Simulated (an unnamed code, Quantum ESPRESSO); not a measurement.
# KBr (Pm-3m): phonons by linear response, part 3 of 4

Aim: the phonon dispersion of KBr (Pm-3m), checked by a second program.

Quantum ESPRESSO 7.5; DFT LDA, scalar-relativistic, plane waves, JTH PAW pseudopotentials.

So far, highest frequency (cm⁻¹): step 7 (dispersion) 163. The relaxed cell has a = 3.833 Å (conventional setting).

## 8. Density of states

Sums over the zone need many more wavevectors than were solved, so the interpolation is sampled on a dense mesh.

matdyn.in reads:

```
&INPUT
  asr    = 'crystal'
  flfrc  = 'x.fc'
  dos    = .true.
  fldos  = 'x.dos'
  nk1    = 12
  nk2    = 12
  nk3    = 12
  deltaE = 1.0
/
```

Launch:

```sh
$ matdyn.x -in matdyn.in > matdyn.out
```

Numbers of over 12 decimals in the logs are rounded to 6 here.

Log:

```text
[banner, memory and clock lines left out]
Program MATDYN v.7.5

 mass for atomic type   1 not given; uses mass from file x.fc
 mass for atomic type   2 not given; uses mass from file x.fc
 Norm of the difference between old and new effective charges:    1.958e-17

 Norm of the difference between old and new force-constants:   1.15158e-05
```

Numbers from this step:

```yaml
share_of_modes_beyond_3i_cm_minus1_on_the_dense_interpolated_mesh: 0
zero_point_energy_per_atom: 17.35 meV
heat_capacity_at_300_k: 24.49 J/(mol atoms K)
vibrational_entropy_at_300_k: 46.67 J/(mol atoms K)
```

The phonon density of states has structure finer than the step of the table below, so its rows give means over 5 cm⁻¹, whole bins alone (the curve runs from 0 to 163 cm⁻¹). Peaks (cm⁻¹: height): total 54.0: 0.0616, 90.0: 0.168, 95.0: 0.104, 119.0: 0.0759; Br 54.0: 0.0546, 90.0: 0.105, 95.0: 0.0635, 110.0: 0.0260; K 89.0: 0.0641, 108.0: 0.0370, 119.0: 0.0582, 123.0: 0.0506.

Tetrahedra. The phonon density of states by wavenumber; means over each step; values in 1/cm⁻¹/cell:

```tsv
wavenumber (cm⁻¹)	total	Br	K
5	1.2e-4	8.5e-5	3.9e-5
10	4.9e-4	3.3e-4	1.6e-4
15	0.00141	9.6e-4	4.5e-4
20	0.00263	0.00180	8.3e-4
25	0.00473	0.00327	0.00146
30	0.00752	0.00526	0.00225
35	0.0109	0.00779	0.00314
40	0.0153	0.0112	0.00414
45	0.0220	0.0166	0.00535
50	0.0399	0.0332	0.00666
55	0.0572	0.0505	0.00672
60	0.0456	0.0398	0.00579
65	0.0410	0.0355	0.00549
70	0.0390	0.0333	0.00571
75	0.0440	0.0347	0.00935
80	0.0655	0.0370	0.0285
85	0.101	0.0494	0.0520
90	0.134	0.0784	0.0556
95	0.0885	0.0506	0.0380
100	0.0458	0.0138	0.0320
105	0.0459	0.0150	0.0309
110	0.0528	0.0211	0.0318
115	0.0499	0.0146	0.0353
120	0.0597	0.0134	0.0463
125	0.0573	0.00990	0.0474
130	0.0501	0.00688	0.0433
135	0.0290	0.00251	0.0265
140	0.0227	0.00207	0.0206
145	0.0205	0.00227	0.0182
150	0.0192	0.00253	0.0166
155	0.0176	0.00283	0.0148
160	0.00696	0.00179	0.00517
```

Harmonic thermodynamic functions per atom, summed over the density of states scaled to three modes an atom; melting is ignored. Thermodynamic functions:

```tsv
T (K)	F_vib (meV/atom)	S (J/mol-atom/K)	C_V (J/mol-atom/K)
0	17.35	0	0
50	15.97	8.335	14.28
100	8.22	20.97	21.31
200	-22.53	36.84	23.95
300	-66.14	46.67	24.49
400	-118.3	53.75	24.69
500	-177	59.27	24.78
600	-240.8	63.79	24.83
700	-309	67.62	24.86
800	-380.8	70.94	24.88
900	-455.9	73.87	24.89
1000	-533.9	76.5	24.9
```

At 300 K the heat capacity has reached 98 % of the Dulong-Petit value.

## 9. Zone-centre analysis

A rigid shift of the crystal must cost nothing, but grids and finite bases break this; the acoustic sum rule is imposed before the matrix is diagonalised again. With Born charges the intensities follow, and the static dielectric tensor.

dynmat.in reads:

```
&INPUT
  fildyn = 'x.dyn1'
  asr    = 'simple'
  lperm  = .true.
/
```

Launch:

```sh
$ dynmat.x -in dynmat.in > dynmat.out
```

Log:

```text
[banner, memory and clock lines left out]
Program DYNMAT v.7.5

     Reading Dynamical Matrix from file x.dyn1
     ...Force constants read
     ...epsilon and Z* read
     A direction for q was not specified:TO-LO splitting will be absent

     Polarizability (A^3 units)
     multiply by 0.582855 for Clausius-Mossotti correction
         9.619476    0.000000    0.000000
         0.000000    9.619476    0.000000
         0.000000    0.000000    9.619476

     IR activities are in (D/A)^2/amu units

# mode   [cm-1]    [THz]      IR
    1     -0.00   -0.0000    0.0000
    2     -0.00   -0.0000    0.0000
    3      0.00    0.0000    0.0000
    4    106.26    3.1856    1.2647
    5    106.26    3.1856    1.2647
    6    106.26    3.1856    1.2647

Electronic dielectric permittivity tensor (relative, adimensional)
         3.147080    0.000000    0.000000
         0.000000    3.147080    0.000000
         0.000000    0.000000    3.147080

 ... with zone-center polar mode contributions
         7.390214    0.000000    0.000000
         0.000000    7.390214    0.000000
         0.000000    0.000000    7.390214
```

Numbers from this step:

```
mean static dielectric constant : 7.390
```

Zone-centre frequencies as printed; negative means imaginary. Modes:

```tsv
mode	frequency (cm⁻¹)
1	0
2	0
3	0
4	106.3
5	106.3
6	106.3
```

Degenerate modes summed, no LO-TO term. Infrared lines, with heights relative to the strongest:

```tsv
position (cm⁻¹)	lines merged	label	IR intensity, relative
106	3	T1u	100
```

Static dielectric tensor (ions relaxed, fixed cell):

```
7.39 0.00 0.00
0.00 7.39 0.00
0.00 0.00 7.39
```

The rule moves no optical mode by more than 0.1 cm⁻¹.

## 10. Sum rules set otherwise: a sum rule for molecules or wires on a crystal

This rule also removes rotations, which suits molecules and not a crystal; it is tried to see the harm.

dynmat.in reads:

```
&INPUT
  fildyn = 'x.dyn1'
  asr    = 'zero-dim'
  lperm  = .true.
/
```

Launch:

```sh
$ dynmat.x -in dynmat.in > dynmat.out
```

Log:

```text
[banner, memory and clock lines left out]
Program DYNMAT v.7.5

     Reading Dynamical Matrix from file x.dyn1
     ...Force constants read
     ...epsilon and Z* read
     Acoustic Sum Rule: || Z*(ASR) - Z*(orig)|| =    2.399243E+00
     Acoustic Sum Rule: ||dyn(ASR) - dyn(orig)||=    6.347633E-02
     A direction for q was not specified:TO-LO splitting will be absent

     Polarizability (A^3 units)
     multiply by 0.582855 for Clausius-Mossotti correction
         9.619476    0.000000    0.000000
         0.000000    9.619476    0.000000
         0.000000    0.000000    9.619476

     IR activities are in (D/A)^2/amu units

# mode   [cm-1]    [THz]      IR
    1     -0.00   -0.0000    0.0000
    2     -0.00   -0.0000    0.0000
    3     -0.00   -0.0000    0.0000
    4      0.00    0.0000    0.0000
    5      0.00    0.0000    0.0000
    6    106.28    3.1861    1.2647

Electronic dielectric permittivity tensor (relative, adimensional)
         3.147080    0.000000    0.000000
         0.000000    3.147080    0.000000
         0.000000    0.000000    3.147080

 ... with zone-center polar mode contributions
         4.561001    1.413920    1.413920
         1.413920    4.561001    1.413920
         1.413920    1.413920    4.561001
```

The program raised no error, yet the settings are not those of a careful run.

The fault: a sum rule for molecules or wires on a crystal; 2 optical modes are projected out to zero frequency, as if they were rotations, and the static dielectric tensor is spoilt.

For a crystal the rule has to be 'simple' or 'crystal'.

Zone-centre frequencies as printed; negative means imaginary. Modes:

```tsv
mode	frequency (cm⁻¹)
1	0
2	0
3	0
4	0
5	0
6	106.3
```

## 11. The LO-TO splitting (1 0 0)

A longitudinal polar mode sets up a macroscopic field that stiffens it; the term hangs on the direction from which q goes to zero.

dynmat.in reads:

```
&INPUT
  fildyn = 'x.dyn1'
  asr    = 'simple'
  q(1)   = 1.0
  q(2)   = 0.0
  q(3)   = 0.0
/
```

Launch:

```sh
$ dynmat.x -in dynmat.in > dynmat.out
```

Log:

```text
[banner, memory and clock lines left out]
Program DYNMAT v.7.5

     Reading Dynamical Matrix from file x.dyn1
     ...Force constants read
     ...epsilon and Z* read

     Polarizability (A^3 units)
     multiply by 0.582855 for Clausius-Mossotti correction
         9.619476    0.000000    0.000000
         0.000000    9.619476    0.000000
         0.000000    0.000000    9.619476

     IR activities are in (D/A)^2/amu units

# mode   [cm-1]    [THz]      IR
    1     -0.00   -0.0000    0.0000
    2     -0.00   -0.0000    0.0000
    3      0.00    0.0000    0.0000
    4    106.26    3.1856    1.2647
    5    106.26    3.1856    1.2647
    6    162.83    4.8816    1.2647
```

Read from the output:

```
highest mode moved by the LO-TO term : 162.8 cm⁻¹
```

Zone-centre frequencies as printed; negative means imaginary. Modes:

```tsv
mode	frequency (cm⁻¹)
1	0
2	0
3	0
4	106.3
5	106.3
6	162.8
```

The field moves one mode, from 106 to 163 cm⁻¹; the others stay.

## 12. The dispersion under another sum rule (asr no)

The sum rule corrects the force constants themselves, so it can shift branches at any wavevector, low ones most.

matdyn.in reads:

```
&INPUT
  asr              = 'no'
  flfrc            = 'x.fc'
  flfrq            = 'x.freq'
  flvec            = 'x.modes'
  q_in_band_form   = .true.
  q_in_cryst_coord = .true.
/
8
  0.0000000   0.0000000   0.0000000   8  ! GAMMA
  0.0000000   0.5000000   0.0000000   8  ! X
  0.5000000   0.5000000   0.0000000   8  ! M
  0.0000000   0.0000000   0.0000000   8  ! GAMMA
  0.5000000   0.5000000   0.5000000   8  ! R
  0.0000000   0.5000000   0.0000000   1  ! X
  0.5000000   0.5000000   0.5000000   8  ! R
  0.5000000   0.5000000   0.0000000   1  ! M
```

Launch:

```sh
$ matdyn.x -in matdyn.in > matdyn.out
```

Log:

```text
[banner, memory and clock lines left out]
Program MATDYN v.7.5

 mass for atomic type   1 not given; uses mass from file x.fc
 mass for atomic type   2 not given; uses mass from file x.fc
```

This step gave:

```
lowest frequency on the path : 1.796 cm⁻¹
```

At the labelled points the branches move by no more than 1.9 cm⁻¹.

(Continued in part 4 of 4.)

[Host names and launcher messages were left out of these logs when they were recorded.]

[Logs are printed without paths, hosts, clocks, repeated set-up lines and the standing remarks that a program may print on its own settings, such as how far it seeks lower states.]

[Hosts, paths, dates, database ids (printed as entryN), source tags and the programs' standing remarks are cut or masked in the printed files.]
